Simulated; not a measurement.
**H_i (bond centre, by F) (+1) in a 48-atom cell of ScF3 (Pm-3m)**

Wanted: the geometry of H_i (bond centre, by F) at charge +1 in ScF3 (Pm-3m), and the states that it brings. We take a cell of 48 host atoms with 1 H put in.

Main program and level: unnamed code; plane-wave PAW DFT, LDA; relaxation and single points of a defect supercell at fixed charge in a uniform background.

### 1. Starting point

The cell holds 49 atoms: 12 Sc, 36 F and 1 H. Cell: a = 8.884 Å, b = 8.884 Å, c = 11.238 Å, α = 71.6°, β = 71.6°, γ = 66.4°. It derives from ScF3 (space group Pm-3m). Nearest the centre at fractional (0.500, 0.250, 0.500): H49 at 0.00 Å, F14 at 0.99 Å, Sc28 at 0.99 Å, F43 at 2.22 Å, F34 at 2.22 Å, F46 at 2.22 Å, F36 at 2.22 Å, Sc5 at 2.98 Å. The cell carries charge +1.

As a file:

```xyz
49
Lattice="-2.8094 4.8660 6.8816 5.6188 0.0000 6.8816 5.6188 9.7321 0.0000" Properties=species:S:1:pos:R:3 pbc="T T T"
Sc    0.0000    0.0000    0.0000
Sc    2.8094    1.6220    2.2939
Sc    5.6188    3.2440    4.5877
Sc    0.0000    3.2440    4.5877
Sc    2.8094    4.8660    6.8816
Sc    5.6188    6.4880    9.1755
F     1.4047    0.8110    1.1469
F     4.2141    2.4330    3.4408
F     7.0235    4.0550    5.7347
F     1.4047    4.0550    5.7347
F     4.2141    5.6771    8.0286
F     4.2141    2.4330   10.3224
F     0.0000    4.8660    3.4408
F     2.8094    6.4880    5.7347
F     2.8094    3.2440    8.0286
F     0.0000    8.1101    8.0286
F     0.0000    4.8660   10.3224
F     2.8094    6.4880   12.6163
F     1.4047    2.4330    3.4408
F     4.2141    4.0550    5.7347
F     7.0235    5.6770    8.0286
F    -1.4047    4.0550    5.7347
F     1.4047    5.6770    8.0286
F     4.2141    7.2990   10.3224
Sc    2.8094    4.8660    0.0000
Sc    5.6188    6.4880    2.2939
Sc    8.4282    8.1101    4.5877
Sc    2.8094    8.1101    4.5877
Sc    5.6188    9.7321    6.8816
Sc    8.4282   11.3541    9.1755
F     4.2141    5.6771    1.1469
F     7.0235    7.2991    3.4408
F     9.8329    8.9211    5.7347
F     4.2141    8.9211    5.7347
F     7.0235   10.5431    8.0286
F     7.0235    7.2991   10.3224
F     2.8094    9.7321    3.4408
F     5.6188   11.3541    5.7347
F     5.6188    8.1101    8.0286
F     2.8094   12.9761    8.0286
F     2.8094    9.7321   10.3224
F     5.6188   11.3541   12.6163
F     4.2141    7.2990    3.4408
F     7.0235    8.9210    5.7347
F     9.8329   10.5431    8.0286
F     1.4047    8.9210    5.7347
F     4.2141   10.5431    8.0286
F     7.0235   12.1651   10.3224
H     2.8148    7.2990    5.1612
```

Known beforehand: the electronic dielectric constant, 2.25, and the static one, 8.33, from a response run on this crystal (DFPT, PBEsol) at that run's own cell.

The cell's shortest repeat is 8.9 Å.

### 2. Relaxing the atoms, LDA

Each atom starts 0.05 Å or so off its site in a random direction. Forces are taken at the zone centre alone. The cell holds 1 electron fewer than the neutral one, with a uniform background that keeps it neutral on the whole.

qp1.relax_smeared/input.yaml

```yaml
crystal:
  lattice:
    - [-2.80940476, 4.86603183, 6.88161697]
    - [5.61880952, 5.0e-08, 6.881617]
    - [2.80940476, 4.86603178, -3.0e-08]
  atoms:
    - { symbol: Sc, position: [0.0, 0.0, 0.0] }
    - { symbol: Sc, position: [0.0, 0.33333333, 0.33333333] }
    - { symbol: Sc, position: [0.0, 0.66666667, 0.66666667] }
    - { symbol: Sc, position: [0.5, 0.16666667, 0.16666667] }
    - { symbol: Sc, position: [0.5, 0.5, 0.5] }
    - { symbol: Sc, position: [0.5, 0.83333333, 0.83333333] }
    - { symbol: F, position: [1.75e-06, 0.16666491, 0.16666842] }
    - { symbol: F, position: [1.75e-06, 0.49999825, 0.50000175] }
    - { symbol: F, position: [1.75e-06, 0.83333158, 0.83333509] }
    - { symbol: F, position: [0.50000175, 0.33333158, 0.33333509] }
    - { symbol: F, position: [0.50000175, 0.66666491, 0.66666842] }
    - { symbol: F, position: [0.50000175, 0.99999825, 1.75e-06] }
    - { symbol: F, position: [0.49999825, 1.75e-06, 0.50000175] }
    - { symbol: F, position: [0.49999825, 0.33333509, 0.83333509] }
    - { symbol: F, position: [0.49999825, 0.66666842, 0.16666842] }
    - { symbol: F, position: [0.99999825, 0.16666842, 0.66666842] }
    - { symbol: F, position: [0.99999825, 0.50000175, 1.75e-06] }
    - { symbol: F, position: [0.99999825, 0.83333509, 0.33333509] }
    - { symbol: F, position: [0.25, 0.25, 0.24999649] }
    - { symbol: F, position: [0.25, 0.58333333, 0.58332983] }
    - { symbol: F, position: [0.25, 0.91666667, 0.91666316] }
    - { symbol: F, position: [0.75, 0.08333333, 0.08332983] }
    - { symbol: F, position: [0.75, 0.41666667, 0.41666316] }
    - { symbol: F, position: [0.75, 0.75, 0.74999649] }
  supercell: [1, 1, 2]
  defects:
    - { interstitial: { symbol: H, position: [0.499517, 0.250483, 0.500241] } }
total_charge: 1
basis:
  ecutwfc: 420
  xc_grid: 2
hamiltonian:
  xc: lda
kpoints:
  mp_grid: { grid: [1, 1, 1] }
scf:
  occupations: { method: fermi_dirac, width: 0.01 }
  max_iter: 100
output:
  forces: true
  charged_corrections: { epsilon: 2.25, static_epsilon: 8.33 }
relax:
  f_tol: 0.01
  max_steps: 80
  random_displacement: { amplitude: 0.05, seed: 7 }
checkpoint:
  write: "../qp1.relax_smeared.run"
  compress: false
  write_wavefunctions: true
  write_every: 100000
```

Run with:

```
> dft run input.yaml --threads 4 --pin off --max-ram 7536MiB --backend cpu --events-out ev --progress --plain --runs-dir out
```

Numbers of over 12 decimals in the logs are rounded to 6 here.

Log:

```text
[... repeated set-up lines and file paths are left out, and long positions are rounded to six places ...]
Engine: dft, x86_64-unknown-linux-gnu
Pseudopotentials: kind: paw
Pseudopotential: Sc, paw, valence charge 11, recommended cutoff 420 eV (normal), Sc.paw
Pseudopotential: F, paw, valence charge 7, recommended cutoff 420 eV (normal), F.paw
Pseudopotential: H, paw, valence charge 1, recommended cutoff 420 eV (normal), H.paw
Functional definition: SPW92
  exchange = slater_x
  correlation = pw_c
Crystal: 49 atoms, lattice volume = 752.610 Å³
Basis set: ecut = 420 eV, 14745 PW (Γ), exchange–correlation on 120×120×160 points (8 copies of the dense FFT grid, shifted against one another)
Bands: 241, of which v1, the nominal top of the filled ones, is band 192 counted from 1 (191 counted from 0)
Symmetry: 1 space group operations
k-points: 1
Non-local potential: Sc, projectors of the file, l = 0: 3, l = 1: 2, l = 2: 3, l = 3: 1
Non-local potential: F, projectors of the file, l = 0: 2, l = 1: 2, l = 2: 1
Non-local potential: H, projectors of the file, l = 0: 2, l = 1: 1
PAW form: soft (Blöchl's): semilocal exchange-correlation on the pseudo side does not see the compensation charge
PAW frozen core: Sc, regenerated for the run's functional, and the local potential with it (the file was generated under x = pbe(κ = 0.804, μ = 0.219515), c = pbe(β = 0.066725))
PAW frozen core: F, regenerated for the run's functional, and the local potential with it (the file was generated under x = pbe(κ = 0.804, μ = 0.219515), c = pbe(β = 0.066725))
PAW one-centre angular grid: Sc, 590 points (default); XC on 64 Gauss nodes
PAW one-centre angular grid: F, 110 points (default); XC on 64 Gauss nodes
PAW one-centre angular grid: H, 110 points (default); XC on 64 Gauss nodes
Initial density: superposition of atomic densities (neutral atoms scaled as one to the charged cell's electrons: chi_scale 0, normalization atom), corrected by the library's trained network
Initial wavefunctions: pseudopotential atomic-orbital guess
Functional: x = slater, c = lda
SCF iter   1: F=—  HF=-53738.763883 eV  |F-HF|=—  |Δ(HF+E_count)|=         —  Δρ=1.98e-2  dr2=3.60e0  ethr=1.77e-3  ⟨swp⟩=5.0  Hψ=868  notcnv=0  defer=11
preconditioner: auto → Resta (q_TF=auto, 2.439 Å⁻¹)  ε∞=3.3  [insulator: Δε(μ)=5.224 eV  Ē_g=17.011 eV  σ=0.010 eV  W_gap=1.00  n_scr=198 (ndim 8)  ℏωp=25.7 eV  f_vac=0.287  D(μ)=0.00/eV (n_scr^D=0)  ε∞_Penn≈3.3]
SCF iter   2: F=—  HF=-53737.724993 eV  |F-HF|=—  |Δ(HF+E_count)|=    1.04e0  Δρ=7.99e-3  dr2=5.54e-1  ethr=9.37e-4  ⟨swp⟩=3.0  Hψ=478  notcnv=0  defer=45
SCF iter   3: F=—  HF=-53737.553489 eV  |F-HF|=—  |Δ(HF+E_count)|=   1.72e-1  Δρ=3.97e-3  dr2=1.37e-1  ethr=1.44e-4  ⟨swp⟩=3.0  Hψ=478  notcnv=0  defer=45
SCF iter   4: F=—  HF=-53737.511744 eV  |F-HF|=—  |Δ(HF+E_count)|=   4.17e-2  Δρ=1.61e-3  dr2=2.46e-2  ethr=3.57e-5  ⟨swp⟩=3.0  Hψ=395  notcnv=0  defer=45
SCF iter   5: F=—  HF=-53737.503609 eV  |F-HF|=—  |Δ(HF+E_count)|=   8.13e-3  Δρ=7.99e-4  dr2=5.83e-3  ethr=6.41e-6  ⟨swp⟩=3.0  Hψ=463  notcnv=0  defer=45
SCF iter   6: F=—  HF=-53737.502166 eV  |F-HF|=—  |Δ(HF+E_count)|=   1.44e-3  Δρ=4.22e-4  dr2=1.30e-3  ethr=1.52e-6  ⟨swp⟩=2.0  Hψ=380  notcnv=0  defer=45
SCF iter   7: F=—  HF=-53737.503148 eV  |F-HF|=—  |Δ(HF+E_count)|=   9.81e-4  Δρ=9.57e-5  dr2=1.07e-4  ethr=3.39e-7  ⟨swp⟩=2.0  Hψ=379  notcnv=0  defer=45
SCF iter   8: F=—  HF=-53737.503166 eV  |F-HF|=—  |Δ(HF+E_count)|=   1.85e-5  Δρ=7.31e-5  dr2=2.89e-5  ethr=2.78e-8  ⟨swp⟩=3.0  Hψ=376  notcnv=0  defer=45
SCF iter   9: F=-53737.503166 eV  HF=-53737.503164 eV  |F-HF|=1.71e-6  |Δ(HF+E_count)|=   1.77e-6  Δρ=1.63e-5  dr2=1.95e-6  ethr=6.51e-10  ⟨swp⟩=3.0  Hψ=813  notcnv=0
SCF 1 converged in 9 iterations: F = -53737.503166 eV  dr2 = 1.95e-6
  greatest PAW one-centre occupation: 1.003 electrons in one spin orbital (limit 2), on the Sc atom at site 27 (counted from 0), in its partial waves of l = 1
relax step   1: F+E_penalty+E_count = -53737.50316614 eV  Δ(F+E_penalty+E_count) = +0.000e0 eV  max|allowed force component| = 3.354e1 eV/Å  Δτ_max = 0.0000 Å  (9 SCF iters, dr2 threshold 2.50e-6 eV, accepted)
[... the SCF cycles and remarks between the steps are left out from here to the last step ...]
relax step   2: F+E_penalty+E_count = -53744.61557321 eV  Δ(F+E_penalty+E_count) = -7.112e0 eV  max|allowed force component| = 1.447e1 eV/Å  Δτ_max = 0.1310 Å  (7 SCF iters, dr2 threshold 1.00e-4 eV, accepted)
relax step   3: F+E_penalty+E_count = -53747.74666136 eV  Δ(F+E_penalty+E_count) = -3.131e0 eV  max|allowed force component| = 5.023e0 eV/Å  Δτ_max = 0.1700 Å  (6 SCF iters, dr2 threshold 1.00e-4 eV, accepted)
relax step   4: F+E_penalty+E_count = -53748.99925628 eV  Δ(F+E_penalty+E_count) = -1.253e0 eV  max|allowed force component| = 1.176e0 eV/Å  Δτ_max = 0.1640 Å  (6 SCF iters, dr2 threshold 1.00e-4 eV, accepted)
relax step   5: F+E_penalty+E_count = -53749.32847595 eV  Δ(F+E_penalty+E_count) = -3.292e-1 eV  max|allowed force component| = 1.560e0 eV/Å  Δτ_max = 0.2000 Å  (5 SCF iters, dr2 threshold 8.65e-5 eV, accepted)
relax step   6: F+E_penalty+E_count = -53749.74692338 eV  Δ(F+E_penalty+E_count) = -4.184e-1 eV  max|allowed force component| = 1.489e0 eV/Å  Δτ_max = 0.1948 Å  (5 SCF iters, dr2 threshold 1.00e-4 eV, accepted)
relax step   7: F+E_penalty+E_count = -53750.27972821 eV  Δ(F+E_penalty+E_count) = -5.328e-1 eV  max|allowed force component| = 1.699e0 eV/Å  Δτ_max = 0.1946 Å  (5 SCF iters, dr2 threshold 1.00e-4 eV, accepted)
relax step   8: F+E_penalty+E_count = -53750.82502452 eV  Δ(F+E_penalty+E_count) = -5.453e-1 eV  max|allowed force component| = 1.448e0 eV/Å  Δτ_max = 0.1946 Å  (5 SCF iters, dr2 threshold 1.00e-4 eV, accepted)
relax step   9: F+E_penalty+E_count = -53751.40962902 eV  Δ(F+E_penalty+E_count) = -5.846e-1 eV  max|allowed force component| = 1.340e0 eV/Å  Δτ_max = 0.1955 Å  (5 SCF iters, dr2 threshold 1.00e-4 eV, accepted)
relax step  10: F+E_penalty+E_count = -53751.75941209 eV  Δ(F+E_penalty+E_count) = -3.498e-1 eV  max|allowed force component| = 7.313e-1 eV/Å  Δτ_max = 0.1950 Å  (5 SCF iters, dr2 threshold 1.00e-4 eV, accepted)
relax step  11: F+E_penalty+E_count = -53751.96015251 eV  Δ(F+E_penalty+E_count) = -2.007e-1 eV  max|allowed force component| = 4.074e-1 eV/Å  Δτ_max = 0.2000 Å  (5 SCF iters, dr2 threshold 1.00e-4 eV, accepted)
relax step  12: F+E_penalty+E_count = -53752.08291433 eV  Δ(F+E_penalty+E_count) = -1.228e-1 eV  max|allowed force component| = 1.882e-1 eV/Å  Δτ_max = 0.2000 Å  (6 SCF iters, dr2 threshold 4.95e-5 eV, accepted)
relax step  13: F+E_penalty+E_count = -53752.09150169 eV  Δ(F+E_penalty+E_count) = -8.587e-3 eV  max|allowed force component| = 3.238e-1 eV/Å  Δτ_max = 0.1641 Å  (7 SCF iters, dr2 threshold 7.56e-6 eV, accepted)
relax step  14: F+E_penalty+E_count = -53752.11564645 eV  Δ(F+E_penalty+E_count) = -2.414e-2 eV  max|allowed force component| = 8.942e-2 eV/Å  Δτ_max = 0.0651 Å  (5 SCF iters, dr2 threshold 2.24e-5 eV, accepted)
relax step  15: F+E_penalty+E_count = -53752.11799438 eV  Δ(F+E_penalty+E_count) = -2.348e-3 eV  max|allowed force component| = 3.476e-2 eV/Å  Δτ_max = 0.0237 Å  (7 SCF iters, dr2 threshold 6.10e-7 eV, accepted)
relax step  16: F+E_penalty+E_count = -53752.11830446 eV  Δ(F+E_penalty+E_count) = -3.101e-4 eV  max|allowed force component| = 2.163e-2 eV/Å  Δτ_max = 0.0121 Å  (6 SCF iters, accepted)
relax step  17: F+E_penalty+E_count = -53752.11803156 eV  Δ(F+E_penalty+E_count) = +2.729e-4 eV  max|allowed force component| = 3.570e-2 eV/Å  Δτ_max = 0.0188 Å  (7 SCF iters, rejected (line search))
SCF iter   1: F=—  HF=-53752.117216 eV  |F-HF|=—  |Δ(HF+E_count)|=         —  Δρ=3.16e-4  dr2=3.34e-4  ethr=8.33e-7  ⟨swp⟩=5.0  Hψ=570  notcnv=0  defer=42
SCF iter   2: F=—  HF=-53752.117124 eV  |F-HF|=—  |Δ(HF+E_count)|=   9.21e-5  Δρ=1.49e-4  dr2=6.50e-5  ethr=8.70e-8  ⟨swp⟩=2.0  Hψ=414  notcnv=0  defer=42
SCF iter   3: F=—  HF=-53752.118398 eV  |F-HF|=—  |Δ(HF+E_count)|=   1.27e-3  Δρ=3.63e-5  dr2=6.04e-6  ethr=1.69e-8  ⟨swp⟩=2.0  Hψ=373  notcnv=0  defer=42
SCF iter   4: F=—  HF=-53752.118397 eV  |F-HF|=—  |Δ(HF+E_count)|=   6.27e-7  Δρ=1.82e-5  dr2=1.72e-6  ethr=1.57e-9  ⟨swp⟩=2.0  Hψ=379  notcnv=0  defer=42
SCF iter   5: F=—  HF=-53752.118397 eV  |F-HF|=—  |Δ(HF+E_count)|=   3.63e-7  Δρ=3.88e-6  dr2=1.13e-7  ethr=4.49e-10  ⟨swp⟩=2.0  Hψ=375  notcnv=0  defer=42
SCF iter   6: F=-53752.118397 eV  HF=-53752.118397 eV  |F-HF|=1.27e-8  |Δ(HF+E_count)|=   6.79e-9  Δρ=2.03e-6  dr2=2.14e-8  ethr=2.60e-11  ⟨swp⟩=4.0  Hψ=712  notcnv=0
SCF 18 converged in 6 iterations: F = -53752.118397 eV  dr2 = 2.14e-8
relax step  18: F+E_penalty+E_count = -53752.11839668 eV  Δ(F+E_penalty+E_count) = -9.222e-5 eV  max|allowed force component| = 3.617e-3 eV/Å  Δτ_max = 0.0045 Å  (6 SCF iters, accepted)
NSCF: frozen V_eff on 1 k-points
the band table was solved once a step of the walk had ended and its energy, with any forces and stress, was formed, with the checks that follow a solve (926 applications of the Hamiltonian). They found nothing against the state; [...]
SCF converged after 6 iterations
Free energy (F): -53752.118397 eV
Harris-Foulkes:  -53752.118397 eV  (|F-HF|=1.27e-8)
Internal energy: -53752.118397 eV  (E = F + TS)
E sigma→0 (E₀):  -53752.118397 eV
Fermi energy:    2.783156 eV
--- Per-component energies (eV) ---
  E_band       = -4681.862632
  E_kinetic    = 10542.268961
  E_local      = -40049.640654  (includes V_loc(G=0)·N_el)
  E_nonlocal   = 3691.976785
  E_hartree    = 15054.295940
  E_xc         = -4056.345583
  E_vxc        = -5191.993317  (∫ρ·V_xc dr)
  E_paw        = -17650.030806  (= ΣΔE_a)
  E_vpaw       = -3783.144772  (= ΣTr[D̂ρ^β])
  E_aug_tail   = 0.072393  (compensation charges beyond the density's cutoff)
  E_ewald      = -21292.451566
  E_core_change = 7.736135  (= ΣΔE_core)
  E_smearing   = -0.000000  (= −TS)
  E_closure    = -0.000000  (closes the sum)
  E_deformation_potential = 10.973350  (in the stress; not in F)
  Σ components = -53752.118397   (vs F -53752.118397, Δ=0.00e0)
--- Forces (eV/Å), atoms counted from 1 ---
  atom   1  Sc    -0.00011265     0.00028853     0.00021129
  atom   2  Sc     0.00021078    -0.00057346     0.00043972
  [... 2 atoms left out ...]
  atom   5  Sc    -0.00020872     0.00004922    -0.00032333
  [... 5 atoms left out ...]
  atom  11  F      0.00010641     0.00027213     0.00058874
  [... 2 atoms left out ...]
  atom  14  F      0.00024467     0.00137820    -0.00083870
  [... 13 atoms left out ...]
  atom  28  Sc    -0.00040014    -0.00030029     0.00134744
  [... 5 atoms left out ...]
  atom  34  F     -0.00038127    -0.00004419     0.00012125
  [... 1 atom left out ...]
  atom  36  F     -0.00033233     0.00033066     0.00054591
  atom  37  F      0.00035725    -0.00042532    -0.00020901
  [... 5 atoms left out ...]
  atom  43  F     -0.00101107     0.00048344     0.00062157
  [... 2 atoms left out ...]
  atom  46  F      0.00078043     0.00114249    -0.00165841
  [... 2 atoms left out ...]
  atom  49  H     -0.00011657    -0.00361747     0.00186238
  max |Σ_I F_I| component: 1.47e-5 eV/Å
--- Charged-cell corrections in eV (Makov–Payne, q = +1.000 e, ε = 8.330) ---
  F (periodic)     = -53752.118397  (uncorrected; the corrections below are reported, never added to it)
  E_corr1          = +0.268071  (monopole, q²α_M/2εL)
  F Makov-Payne    = -53751.850325  (F + E_corr1; no measured alignment; for a localised charge, not one spread in a band: unchecked)
  no potential alignment in this run, which stands beside a crystal: run the host's input off dft write-host-input, and read the two finished runs by dft place-levels (neither reads a slab, a wire or a sheet, whose cell leaves a vacuum)
--- Band table (eV) ---
  k-point 0: bands = ["-46.0801", "-45.6746", "-45.6656", "-45.5243", [... 233 left out ...] "8.8156", "8.9552", "9.0488", "9.0708"]
--- Relaxed structure (18 steps of the walk, 17 accepted, 0 SCFs on fresh bases) ---
  F+E_penalty+E_count = -53752.11839668 eV   max|allowed force component| = 3.617e-3 eV/Å
  atoms:
    - { symbol: Sc, position: [-0.004575, 0.001453, 0.000529] }
    - { symbol: Sc, position: [0.000286, 0.336463, 0.163037] }
    [... 2 atoms left out ...]
    - { symbol: Sc, position: [0.500299, 0.500788, 0.249500] }
    [... 5 atoms left out ...]
    - { symbol: F, position: [0.501143, 0.659127, 0.340712] }
    [... 2 atoms left out ...]
    - { symbol: F, position: [0.549085, 0.310361, 0.415145] }
    [... 13 atoms left out ...]
    - { symbol: Sc, position: [0.468794, 0.164434, 0.600610] }
    [... 5 atoms left out ...]
    - { symbol: F, position: [0.485025, 0.335643, 0.666298] }
    [... 1 atom left out ...]
    - { symbol: F, position: [0.498608, 1.004479, 0.501178] }
    - { symbol: F, position: [0.512699, -0.007849, 0.750477] }
    [... 5 atoms left out ...]
    - { symbol: F, position: [0.231925, 0.257537, 0.619754] }
    [... 2 atoms left out ...]
    - { symbol: F, position: [0.743347, 0.111947, 0.516400] }
    [... 2 atoms left out ...]
    - { symbol: H, position: [0.685751, 0.213574, 0.443438] }
```

Run time: 29 s. Hardware: 4 threads of Intel Xeon 6975P-C (Granite Rapids), shared host; peak memory 0.91 GiB; 1.7 min of CPU time.

Step by step:

| step | energy less that of the first step (eV) | largest force component (eV/Å) |
| --- | --- | --- |
| 1 | 0.0000 | 33.5353 |
| 2 | -7.1124 | 14.4685 |
| 3 | -10.2435 | 5.0234 |
| 4 | -11.4961 | 1.1764 |
| 5 | -11.8253 | 1.5604 |
| 6 | -12.2438 | 1.4885 |
| 7 | -12.7766 | 1.6993 |
| 8 | -13.3219 | 1.4476 |
| 9 | -13.9065 | 1.3396 |
| 10 | -14.2562 | 0.7313 |
| 11 | -14.4570 | 0.4074 |
| 12 | -14.5797 | 0.1882 |
| 13 | -14.5883 | 0.3238 |
| 14 | -14.6125 | 0.0894 |
| 15 | -14.6148 | 0.0348 |
| 16 | -14.6151 | 0.0216 |
| 17 | -14.6149 | 0.0357 |
| 18 | -14.6152 | 0.0036 |

Relaxation step 17 was tried and not accepted.

The atoms that moved most (Å, from the sites as typed, ahead of the random displacement, the mean shift of all atoms taken out):

| atom | dx | dy | dz | length |
| --- | --- | --- | --- | --- |
| H49 | -1.054 | 0.360 | 1.030 | 1.517 |
| F14 | -0.280 | 0.231 | 0.183 | 0.406 |
| F46 | 0.033 | -0.272 | 0.154 | 0.314 |
| F20 | -0.010 | 0.273 | -0.132 | 0.304 |
| Sc28 | 0.168 | 0.023 | -0.227 | 0.284 |
| F42 | 0.179 | -0.157 | -0.121 | 0.268 |
| F44 | 0.031 | -0.203 | 0.008 | 0.205 |
| F15 | 0.147 | -0.030 | -0.128 | 0.197 |

The largest force component ends at 0.0036 eV/Å, within the tolerance of 0.01 eV/Å. The energy fell by 14.62 eV, counted from the randomly displaced start.

Neighbours of H49 at the end:

| atom | distance (Å) |
| --- | --- |
| F46 | 1.085 |
| F14 | 1.245 |
| Sc28 | 2.249 |
| F16 | 2.512 |
| F36 | 2.768 |
| F23 | 2.791 |
| F34 | 2.824 |
| Sc25 | 2.899 |

Among the atoms that came to bonding distance: F46–H49 1.08 Å (from 2.22).

(Part 1 of 2 ends here.)

[Logs are printed without paths, hosts, clocks, repeated set-up lines and the standing remarks that a program may print on its own settings, such as how far it seeks lower states.]

[Hosts, paths, dates, database ids (printed as entryN), source tags and the programs' standing remarks are cut or masked in the printed files.]

[A defect's name tells the site on which it was built; relaxed atoms can leave that site.]

[For some hosts the program warned that the k-mesh of the response run may be too coarse for force constants and the static dielectric constant; such warnings are not shown here.]
